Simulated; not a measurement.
# The vacancy V_F in BaLiF3 (Pm-3m) at charge 0, part 2 of 2

Aim: the structure, spin and electronic states of V_F in BaLiF3 (Pm-3m) with charge 0. The model is a cell of 80 host atoms with 1 F taken out.

Plane-wave PAW DFT, PBEsol and PBE0 form with 0.372 exact exchange; relaxation and single points of a defect supercell.

So far. Step 3 (Levels and charges at this geometry): Under PBEsol at the first k-point of a 2×2×2 shifted mesh, the highest filled state is spin up, spread over 11 of 79 atoms, and the lowest empty one, 1.07 eV above it, is spin down, spread over 31 of 79 atoms.

## Step 4: Relaxing the atoms, PBE0 form with 0.372 exact exchange

Level of this step: plane-wave PAW DFT, PBE0 form with 0.372 exact exchange; relaxation of all atoms of a supercell.

A change of functional changes the forces, most of all where a carrier localises, so the structure is relaxed again under PBE0 form with 0.372 exact exchange.

The sampling is now the zone centre alone.

q0_M1.hrelax/input.yaml

```yaml
crystal:
  checkpoint: "../q0_M1.relax.run"
  host: checkpoint
basis:
  ecutwfc: 420
  xc_grid: 2
hamiltonian:
  xc: { preset: pbe0, exx: 0.372 }
kpoints:
  mp_grid: { grid: [1, 1, 1] }
magnetization:
  spin_polarized: true
  initial_magnetization: 1
  spin_locking: { lock_magnetization: hard }
scf:
  occupations: { method: fixed }
  max_iter: 80
output:
  forces: true
  charged_corrections:
    epsilon: 2.69
    static_epsilon: 15.66
    defect_position: [0.5, 0.25, 0.75]
relax:
  f_tol: 0.03
  max_steps: 40
  escape_saddle: false
checkpoint:
  read: "../q0_M1.relax.run"
  write: "../q0_M1.hrelax.run"
  compress: false
  write_wavefunctions: true
  write_every: 100000
```

Launch:

```bash
$ dft run input.yaml --threads 32 --pin off --max-ram 131891MiB --backend cuda --events-out ev --progress --plain --runs-dir out
```

Numbers of over 12 decimals in the logs are rounded to 6 here.

The program printed:

```text
[...]
Warning: checkpoint.read: hamiltonian.xc differs: saved pbesol, current {"exchange":"pbe","correlation":"pbe","exx":{"coeff":0.372,"omega":null}}; the SCF iterates under this deck's functional from the saved state
[...]
davidson cushion auto → on  (no smearing: the cushion is to keep the highest requested band from converging to the state above it; pin scf.eigensolver.cushion to override)
[...]
GPU FFT provider: cuFFT
GPU libraries: cuBLAS 13.8.1, cuFFT 12.4.0, cuSOLVER 12.3.2
[...]
Crystal: 79 atoms, lattice volume = 992.541 Å³
Basis set: ecut = 420 eV, 19579 PW (Γ), exchange–correlation on 150×150×150 points (8 copies of the dense FFT grid, shifted against one another)
Bands: 348, of which v1, the nominal top of the filled ones, is band 269 counted from 1 (268 counted from 0)
Symmetry: 1 space group operations
[...]
k-points: 1
[...]
Free energy (F): -136696.411753 eV
[...]
Internal energy: -136696.411753 eV  (E = F + TS)
E sigma→0 (E₀):  -136696.411753 eV
Fermi energy:    9.317360 (↑ 9.317360, ↓ 2.073383) eV
[...]
--- Forces (eV/Å), atoms counted from 1 ---
  atom   1  Ba    -0.00001100     0.00001618    -0.00003380
  atom   2  Ba    -0.00183797    -0.00084751     0.00086876
  [... 4 atoms left out ...]
  [... 73 more lines of this table ...]
  max |Σ_I F_I| component: 2.37e-6 eV/Å
--- Band table (eV) ---
[...]
guard bands above this table: 32 of the run's 348 bands. The solve was not asked for them (output.publish_guard_bands: true or output.eigenvalues: true publishes all)
--- Relaxed structure (4 steps of the walk, 3 accepted, 0 SCFs on fresh bases) ---
  F+E_penalty+E_count = -136696.41175318 eV   max|allowed force component| = 1.200e-2 eV/Å
  atoms:
    - { symbol: Ba, position: [2.4156288792810253e-5, 0.000105, -0.000278] }
    - { symbol: Ba, position: [0.249785, 0.249840, 0.250463] }
    [... 4 atoms left out ...]
  [... 73 more lines of this table ...]
[key lines of the parts left out:]
Magnetization: 1.0000 μB (269.0000 up, 268.0000 down)
```

Run time: 24 s. Hardware: 1 × NVIDIA GB200 with 32 threads of Arm Neoverse V2, shared host; peak memory 2.1 GiB; 82 s of CPU time.

The steps of the relaxation:

```csv
step,energy less that of the first step (eV),largest force component (eV/Å)
1,0.0000,0.0662
2,0.0438,0.3067
3,-0.0035,0.0318
4,-0.0041,0.0120
```

Relaxation step 2 was tried and not accepted.

The atoms that moved most (Å):

```csv
atom,dx,dy,dz,length
F40,0.012,-0.003,0.000,0.013
F58,-0.012,-0.003,0.000,0.012
F56,-0.011,0.000,-0.003,0.011
F8,0.011,-0.001,-0.003,0.011
F76,0.011,0.000,0.003,0.011
Ba52,0.000,-0.008,-0.008,0.011
F57,-0.010,0.000,0.003,0.011
Ba41,0.000,-0.008,0.008,0.011
```

The largest force component ends at 0.0120 eV/Å, within the tolerance of 0.03 eV/Å. The energy fell by 0.00 eV.

The atoms nearest to the centre after the run:

```csv
atom,distance (Å)
Li14,2.055
Li53,2.058
F49,2.798
F8,2.798
F76,2.798
F40,2.799
F59,2.799
F56,2.800
F57,2.800
F58,2.801
Ba41,2.803
Ba52,2.804
Ba12,2.805
Ba70,2.806
```

## Step 5: Levels and charges at this geometry

This run also reports how far each state near the gap is spread, and the spin density at the nuclei.

q0_M1.hyb/input.yaml

```yaml
crystal:
  checkpoint: "../q0_M1.hrelax.run"
  host: checkpoint
basis:
  ecutwfc: 420
  xc_grid: 2
hamiltonian:
  xc: { preset: pbe0, exx: 0.372 }
kpoints:
  mp_grid: { grid: [1, 1, 1] }
magnetization:
  spin_polarized: true
  initial_magnetization: 1
  spin_locking: { lock_magnetization: hard }
scf:
  occupations: { method: fixed }
  max_iter: 80
output:
  forces: true
  charged_corrections:
    epsilon: 2.69
    static_epsilon: 15.66
    defect_position: [0.5, 0.25, 0.75]
  eigenvalues: true
  eigenstates: { localisation: true }
  efg: {}
checkpoint:
  read: "../q0_M1.hrelax.run"
  write: "../q0_M1.hyb.run"
  compress: false
  write_wavefunctions: false
  write_every: 100000
```

The program printed:

```text
[...]
Warning: at least one further symmetry operation maps every atom of the structure, as the run holds it, onto an atom to within 3.25e-5 (fractional), and is not used: no operation is sought that the atoms, as the run holds them, miss by more than 2.00e-5, [...]
[...]
GPU FFT provider: cuFFT
GPU libraries: cuBLAS 13.8.1, cuFFT 12.4.0, cuSOLVER 12.3.2
[...]
Crystal: 79 atoms, lattice volume = 992.541 Å³
Basis set: ecut = 420 eV, 19579 PW (Γ), exchange–correlation on 150×150×150 points (8 copies of the dense FFT grid, shifted against one another)
Bands: 348, of which v1, the nominal top of the filled ones, is band 269 counted from 1 (268 counted from 0)
Symmetry: 1 space group operations
[...]
k-points: 1
[...]
Residual-converged pass: ⟨swp⟩=3.0  Hψ=1951  notcnv=0  reapply=1  max |occ|·‖R‖ = 2.0e-7 eV (tolerance 2.7e-7 eV)  dr2=4.32e-10  dr2_m=2.71e-12  dr2_onsite=6.41e-11  max |Δocc| = 0.0e0
[...]
Magnetization: 1.0000 μB (269.0000 up, 268.0000 down)
Absolute magnetization: 1.0365 μB (∫|ρ↑−ρ↓|, with the PAW one-centre terms)
[...]
Per-site moments (μB) at R_I (Å): [(0.000194875, 1.153564), (0.000217386, 1.151811), (9.175250753348124e-5, 0.816202), [... 6 left out ...]
Free energy (F): -136696.411753 eV
[...]
Internal energy: -136696.411753 eV  (E = F + TS)
E sigma→0 (E₀):  -136696.411753 eV
Fermi energy:    9.317379 (↑ 9.317379, ↓ 2.073382) eV
[...]
--- Forces (eV/Å), atoms counted from 1 ---
  atom   1  Ba    -0.00001062     0.00000947    -0.00002677
  atom   2  Ba    -0.00184040    -0.00084962     0.00087014
  [... 4 atoms left out ...]
  [... 73 more lines of this table ...]
  max |Σ_I F_I| component: 1.13e-6 eV/Å
[...]
--- Band table (eV) ---
[...]
```

The job ended after 12 s (1 × NVIDIA GB200 with 32 threads; peak memory 2.7 GiB; 1.9 min of CPU time).

Under PBE0 form with 0.372 exact exchange at the zone centre alone, the highest filled state is spin up, spread over 9 of 79 atoms, and the lowest empty one, 3.36 eV above it, is spin down, spread over 20 of 79 atoms.

The largest moments in the atoms' spheres: Ba52 0.03, Ba41 0.03, Ba70 0.03, Ba12 0.03, Li14 0.01, Li53 0.01 μB.

Isotropic hyperfine couplings from the contact spin densities (Fermi contact term with core polarisation, no dipolar part), the largest:

```csv
atom,isotope,distance from the centre (Å),contact spin density (e/Å³),A (MHz)
Ba52,137Ba,2.80,2.27,168.2
Ba41,137Ba,2.80,2.27,168.2
Ba70,137Ba,2.81,2.27,168.0
Ba12,137Ba,2.81,2.27,167.9
F15,19F,5.60,0.163,101.5
```

From the caveats of place-levels on the PBE0 form with 0.372 exact exchange run of this state at the zone centre alone, each cut to its opening words:

- charge 0 (1 μB): its only k-point is the zone centre, where a defect's energies can be off by tenths of an eV or more
- charge 0 (1 μB): flagged: stability check not made

## Step 6: What came out

* charge: 0
* total moment: 1.00 μB, locked in the input
* energy gained in the first finished relaxation of this state as set up: 0.52 eV, from the randomly displaced start
* largest displacement from the ideal sites (PBE0 form with 0.372 exact exchange): 0.08 Å, counted against the far atoms
* atoms nearest to the centre (PBE0 form with 0.372 exact exchange): Li 2.06, Li 2.06, F 2.80, F 2.80, F 2.80, F 2.80, F 2.80, F 2.80, F 2.80, F 2.80, Ba 2.80, Ba 2.80, Ba 2.81, Ba 2.81 Å
* highest filled state at the first k-point (PBEsol, 2×2×2 shifted mesh): spin up, spread over 11 of 79 atoms
* lowest empty state at the first k-point (PBEsol, 2×2×2 shifted mesh): 1.07 eV above it, spin down, spread over 31 of 79 atoms
* largest moment in an atom's sphere (PBEsol, 2×2×2 shifted mesh): 0.03 μB on Ba52, 2.8 Å from the centre; 3 others come within a tenth of that
* largest contact hyperfine coupling (PBEsol, 2×2×2 shifted mesh): 150 MHz (137Ba, Ba52)
* highest filled state at the first k-point (PBE0 form with 0.372 exact exchange, zone centre alone): spin up, spread over 9 of 79 atoms
* lowest empty state at the first k-point (PBE0 form with 0.372 exact exchange, zone centre alone): 3.36 eV above it, spin down, spread over 20 of 79 atoms
* largest moment in an atom's sphere (PBE0 form with 0.372 exact exchange, zone centre alone): 0.03 μB on Ba52, 2.8 Å from the centre; 3 others come within a tenth of that
* largest contact hyperfine coupling (PBE0 form with 0.372 exact exchange, zone centre alone): 168 MHz (137Ba, Ba52)

In words: At charge 0 the cell relaxes by 0.52 eV from its start (a figure that depends in part on that start) in its first finished relaxation; after the last one (PBE0 form with 0.372 exact exchange) atoms stand up to 0.08 Å from the ideal sites; at the first k-point (PBEsol, 2×2×2 shifted mesh) the highest filled state is spread over 11 of 79 atoms and the lowest empty one lies 1.07 eV above it. place-levels (PBE0 form with 0.372 exact exchange) holds charge 0 at 1 μB, and puts (+1/0) at 8.61 eV and (0/−1) at 9.67 eV above the valence top, with a gap of 10.93 eV. The energy fell by 0.519 eV from the randomly displaced start; against the sites as typed, Li53 ends farthest off, by 0.07 Å. Under PBE0 form with 0.372 exact exchange, first to last step the energy falls by 0.004 eV; the largest move, 0.013 Å, is that of F40. Limits (PBE0 form with 0.372 exact exchange results): sampling at the zone centre alone can move energies of charged and open-shell states by tenths of an eV or more in cells of this size; spin–orbit coupling, which can matter with heavy atoms, is left out.

[Logs are printed without paths, hosts, clocks, repeated set-up lines and the standing remarks that a program may print on its own settings, such as how far it seeks lower states.]

[Hosts, paths, dates, database ids (printed as entryN), source tags and the programs' standing remarks are cut or masked in the printed files.]

[A defect's name tells the site on which it was built; relaxed atoms can leave that site.]

[For some hosts the program warned that the k-mesh of the response run may be too coarse for force constants and the static dielectric constant; such warnings are not shown here.]
